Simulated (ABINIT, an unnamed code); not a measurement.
# Converging GW for Ba2H3I (P-3m1) in ABINIT, part 2 of 2

Wanted: a converged G0W0 gap of Ba2H3I (P-3m1), or an estimate of the limit.

ABINIT 10.8.3.22 (patched build); LDA and many-body steps on it, plane waves. Known limits of the many-body steps: not at the basis limit; no spin-orbit coupling; coarse k mesh.

So far. Step 3 (Screening, 3×3×1 mesh, 44 bands, screening to 62.6 eV): Local fields lower ε∞ by 12 %. On a Γ-centred mesh this coarse the value itself is usually too large, while a short band sum pulls it down. Step 4 (44 bands, 62.6 eV): The gap on the mesh goes from 2.31 eV to 3.93 eV, a correction of +1.62 eV.

## 6. 110 bands, 114.3 eV

This step: G0W0 on LDA, plane waves, norm-conserving pseudopotentials.

File run.abi:

```
acell 3*1.0 Angstrom
rprim 
  4.536403231722 0.000000000020 0.000000000000
  -2.268201615878 3.928640440471 0.000000000000
  0.000000000000 0.000000000000 8.119554120000
ntypat 3
znucl 56 1 53
natom 6
typat 1 1 2 2 2 3
xred 
  0.666666666667 0.333333333333 0.684719380000
  0.333333333333 0.666666666667 0.315280620000
  0.666666666667 0.333333333333 0.356100520000
  0.333333333333 0.666666666667 0.643899480000
  0.000000000000 0.000000000000 0.500000000000
  0.000000000000 0.000000000000 0.000000000000
pp_dirpath "pseudos"
pseudos "Ba.upf, H.upf, I.upf"
ecut 31
ngkpt 3 3 1
nshiftk 1
shiftk 0 0 0
kptopt 1
chksymbreak 0
istwfk *1
occopt 1
irdwfk 1
optdriver 4
nband 110
gwcalctyp 0
ecutsigx 31
symsigma 1
nkptgw 2
kptgw 
  0.0000000000 0.0000000000 0.0000000000
  0.3333333333 0.3333333333 0.0000000000
bdgw 
  14 18
  14 17
ecuteps 4.2
irdscr 1
ppmodel 1
indata_prefix "in"
outdata_prefix "out"
tmpdata_prefix "tmp"
```

The run is started by

```
abinit run.abi > log
```

Numbers of over 12 decimals in the logs are rounded to 6 here.

The log of the run:

```text
.Version 10.8.3.22 of ABINIT. v10.8.2 released Aug 2026.

 Symmetries : space group P-3 m 1 (#164); Bravais hP (primitive hexag.)
[... echo of the input left out ...]
== DATASET  1 ==================================================================
-   mpi_nproc: 1, omp_nthreads: -1 (-1 if OMP is not activated)

--- !DatasetInfo
iteration_state: {dtset: 1, }
dimensions: {natom: 6, nkpt: 3, mband: 110, nsppol: 1, nspinor: 1, nspden: 1, mpw: 8061, }
cutoff_energies: {ecut:  31.0, pawecutdg:  -1.0, }
electrons: {nelect:   3.00000000E+01, charge:   0.00000000E+00, occopt:   1.00000000E+00, tsmear:   1.00000000E-02, }

 SIGMA: Calculation of the GW corrections

 Based on a program developped by R.W. Godby, V. Olevano, G. Onida, and L. Reining.
 Incorporated in ABINIT by V. Olevano, G.-M. Rignanese, and M. Torrent.
.Using double precision arithmetic ; gwpc =  8

[... cell and pseudopotentials left out ...]
--------------------------------------------------------------------------------

 ==== K-mesh for the wavefunctions ====
 Number of points in the irreducible wedge :     3
[... list of points left out ...]
 Together with 12 symmetry operations and time-reversal symmetry
 yields     9 points in the full Brillouin Zone.

 ==== Q-mesh for screening function ====
 Number of points in the irreducible wedge :     3
[... list of points left out ...]
 Together with 12 symmetry operations and time-reversal symmetry
 yields     9 points in the full Brillouin Zone.

 vcoul_init : cutoff-mode = AUXILIARY_FUNCTION
 q-points for optical limit:   1
     1)      0.000010    0.000020    0.000030
 setmesh: FFT mesh size selected  =    40x   40x   80
          total number of points  =       128000

 Number of electrons calculated from density =   30.0000; Expected =   30.0000
[...]
number of omega for Sigma on real axis              0
 max omega for Sigma on real axis  [eV]           0.00
 zcut for avoiding poles [eV]                     0.10

 EPSILON^-1 parameters (SCR file):
 dimension of the eps^-1 matrix on file            387
 dimension of the eps^-1 matrix used               387
 number of plane-waves for wavefunctions          8055
 number of bands                                   110
 number of q-points in IBZ                           3
 number of frequencies                               2
 number of real frequencies                          1
 number of imag frequencies                          1

 matrix elements of self-energy operator (all in [eV])

 Perturbative Calculation

--- !SelfEnergy_ee
iteration_state: {dtset: 1, }
kpoint     : [   0.000,    0.000,    0.000, ]
spin       : 1
KS_gap     :    2.472
QP_gap     :    3.992
Delta_QP_KS:    1.520
data: !SigmaeeData |
     Band     E0 <VxcDFT>   SigX SigC(E0)      Z dSigC/dE  Sig(E)    E-E0       E
       14   1.709 -10.744 -13.929   2.295   0.772  -0.295 -11.431  -0.687   1.022
       15   3.886 -10.469 -13.064   1.772   0.775  -0.290 -11.108  -0.638   3.248
       16   6.358  -8.401  -3.923  -3.403   0.820  -0.220  -7.519   0.882   7.240
[...]
--- !SelfEnergy_ee
iteration_state: {dtset: 1, }
kpoint     : [   0.333,    0.333,    0.000, ]
spin       : 1
KS_gap     :    4.127
QP_gap     :    5.802
Delta_QP_KS:    1.675
data: !SigmaeeData |
     Band     E0 <VxcDFT>   SigX SigC(E0)      Z dSigC/dE  Sig(E)    E-E0       E
[...]
16   6.195  -8.824  -4.202  -3.437   0.816  -0.226  -7.858   0.966   7.161
       17   6.195  -8.824  -4.202  -3.437   0.816  -0.226  -7.858   0.966   7.161

== END DATASET(S) ==============================================================
================================================================================

 -outvars: echo values of variables after computation  --------
           etotal      0.0000000000E+00
            nband         110
             nkpt           3
          spgroup         164
 [... the other variables as echoed above ...]

 Calculation completed.
```

Numbers from this step:

- G0W0 gap on the points computed: 3.913 eV
- starting gap on the mesh: 2.309 eV
- k of the valence top: 0, 0, 0
- k of the conduction bottom: 0.3333, 0.3333, 0
- Z at the valence top: 0.775
- Z at the conduction bottom: 0.816
- least direct G0W0 gap on the computed points: 3.992 eV

Against G0W0 in ABINIT (3×3×1 mesh, 44 bands, screening to 62.6 eV, Godby-Needs plasmon pole), the gap moves by −0.020 eV.

## 7. Screening, 3×3×1 mesh, 250 bands, screening to 176.9 eV

This step: RPA screening on LDA, plane waves, norm-conserving pseudopotentials.

run.abi: that of step 6 with these lines changed.

```diff
@@ -27,17 +27,8 @@
 irdwfk 1
-optdriver 4
-nband 110
-gwcalctyp 0
-ecutsigx 31
-symsigma 1
-nkptgw 2
-kptgw 
-  0.0000000000 0.0000000000 0.0000000000
-  0.3333333333 0.3333333333 0.0000000000
-bdgw 
-  14 18
-  14 17
-ecuteps 4.2
-irdscr 1
-ppmodel 1
+optdriver 3
+nband 250
+ecuteps 6.5
+inclvkb 2
+awtr 1
+symchi 1
 indata_prefix "in"
```

The run is started by

```
abinit run.abi > log
```

The log of the run:

```text
.Version 10.8.3.22 of ABINIT. v10.8.2 released Aug 2026.

 Symmetries : space group P-3 m 1 (#164); Bravais hP (primitive hexag.)
[... echo of the input left out ...]
== DATASET  1 ==================================================================
-   mpi_nproc: 1, omp_nthreads: -1 (-1 if OMP is not activated)

--- !DatasetInfo
iteration_state: {dtset: 1, }
dimensions: {natom: 6, nkpt: 3, mband: 250, nsppol: 1, nspinor: 1, nspden: 1, mpw: 8061, }
cutoff_energies: {ecut:  31.0, pawecutdg:  -1.0, }
[...]
--------------------------------------------------------------------------------
[... chi0 elements left out ...]
 For q-point:  0.000010 0.000020 0.000030
  dielectric constant =   4.9574
  dielectric constant without local fields =   5.6647

  Average fulfillment of the sum rule on Im[epsilon] for q-point    1 :     96.77  [%]
[... wings left out ...]
  q-point number  2        q = ( 0.333333, 0.000000, 0.000000) [r.l.u.]
--------------------------------------------------------------------------------
[... chi0 elements left out ...]
  Average fulfillment of the sum rule on Im[epsilon] for q-point    2 :     99.19  [%]

 [... 1 further q-points ...]
```

Numbers from this step:

```yaml
eps_infinity_with_local_fields_on_this_mesh_along_the_program_s_q_direction: 4.957
the_same_without_local_fields: 5.665
plasma_frequency: 16.91 eV
plane_waves_in_the_screening_matrix: 761
```

## 8. 250 bands, 176.9 eV

This step: G0W0 on LDA, plane waves, norm-conserving pseudopotentials.

run.abi: that of step 7 with these lines changed.

```diff
@@ -27,8 +27,17 @@
 irdwfk 1
-optdriver 3
+optdriver 4
 nband 250
+gwcalctyp 0
+ecutsigx 31
+symsigma 1
+nkptgw 2
+kptgw 
+  0.0000000000 0.0000000000 0.0000000000
+  0.3333333333 0.3333333333 0.0000000000
+bdgw 
+  14 18
+  14 17
 ecuteps 6.5
-inclvkb 2
-awtr 1
-symchi 1
+irdscr 1
+ppmodel 1
 indata_prefix "in"
```

The run is started by

```
abinit run.abi > log
```

The log of the run:

```text
.Version 10.8.3.22 of ABINIT. v10.8.2 released Aug 2026.

 Symmetries : space group P-3 m 1 (#164); Bravais hP (primitive hexag.)
[... echo of the input left out ...]
== DATASET  1 ==================================================================
-   mpi_nproc: 1, omp_nthreads: -1 (-1 if OMP is not activated)

--- !DatasetInfo
iteration_state: {dtset: 1, }
dimensions: {natom: 6, nkpt: 3, mband: 250, nsppol: 1, nspinor: 1, nspden: 1, mpw: 8061, }
cutoff_energies: {ecut:  31.0, pawecutdg:  -1.0, }
[...]
Band     E0 <VxcDFT>   SigX SigC(E0)      Z dSigC/dE  Sig(E)    E-E0       E
[...]
16   6.195  -8.824  -4.202  -3.697   0.813  -0.230  -8.072   0.752   6.947
       17   6.195  -8.824  -4.202  -3.697   0.813  -0.230  -8.072   0.752   6.947

== END DATASET(S) ==============================================================
================================================================================

 -outvars: echo values of variables after computation  --------
           etotal      0.0000000000E+00
            nband         250
             nkpt           3
          spgroup         164
 [... the other variables as echoed above ...]

 Calculation completed.
```

This step gave:

```yaml
g0w0_gap_on_the_points_computed: 3.972 eV
starting_gap_on_the_mesh: 2.309 eV
k_of_the_valence_top: 0, 0, 0
k_of_the_conduction_bottom: 0.3333, 0.3333, 0
least_direct_g0w0_gap_on_the_computed_points: 4.065 eV
```

Against G0W0 in ABINIT (3×3×1 mesh, 110 bands, screening to 114.3 eV, Godby-Needs plasmon pole), the gap moves by +0.059 eV.

## 9. The runs together

| run | mesh | bands | screening cutoff (eV) | DFT gap (eV) | gap on the mesh (eV) | direct (eV) | ε∞ used |
| --- | --- | --- | --- | --- | --- | --- | --- |
| 44 bands, 62.6 eV | 3×3×1 | 44 | 62.6 | 2.309 | 3.933 | 3.981 | 4.93 |
| 110 bands, 114.3 eV | 3×3×1 | 110 | 114.3 | 2.309 | 3.913 | 3.992 | 4.95 |
| 250 bands, 176.9 eV | 3×3×1 | 250 | 176.9 | 2.309 | 3.972 | 4.065 | 4.96 |

## 10. Results

```
44 bands, 62.6 eV   : 3.933 eV
110 bands, 114.3 eV : 3.913 eV
250 bands, 176.9 eV : 3.972 eV
known limits        : not at the basis limit; no spin-orbit coupling; coarse k mesh
```

From the first rung to the last the gap moves by +0.04 eV. The gap turns back along the series, so no limit is drawn from it. In the G0W0 runs levels were corrected at 2 k points alone, so a gap called «on the mesh» is the least over those, and an edge elsewhere would be missed. A denser mesh or path gives a starting gap of 1.96 eV: the GW mesh misses a band edge, so its gaps are not the fundamental one. The 3×3×1 mesh is coarse for this cell, which bears on the long-range parts of exchange and screening. The many-body steps are scalar-relativistic: spin-orbit coupling is not in them.

[Paths, hosts, dates, memory and timing lines, banners, echoed tables and standing remarks are left out of the program output.]

[Logs are printed without paths, hosts, clocks, repeated set-up lines and the standing remarks that a program may print on its own settings, such as how far it seeks lower states.]

[Runs of the session that timed out or met a known fault of the program may be left out.]

[Hosts, paths, dates, database ids (printed as entryN), source tags and the programs' standing remarks are cut or masked in the printed files.]

[G0W0 gaps are taken among the corrected bands and points alone; a level outside them can change the order at an edge.]

[Where the unnamed code stands beside ABINIT at settings called matched, ABINIT's density can come from a denser mesh and the files from another edition; pairs whose starting gaps differed by over 0.03 eV were left out, so agreement reads better than it is.]
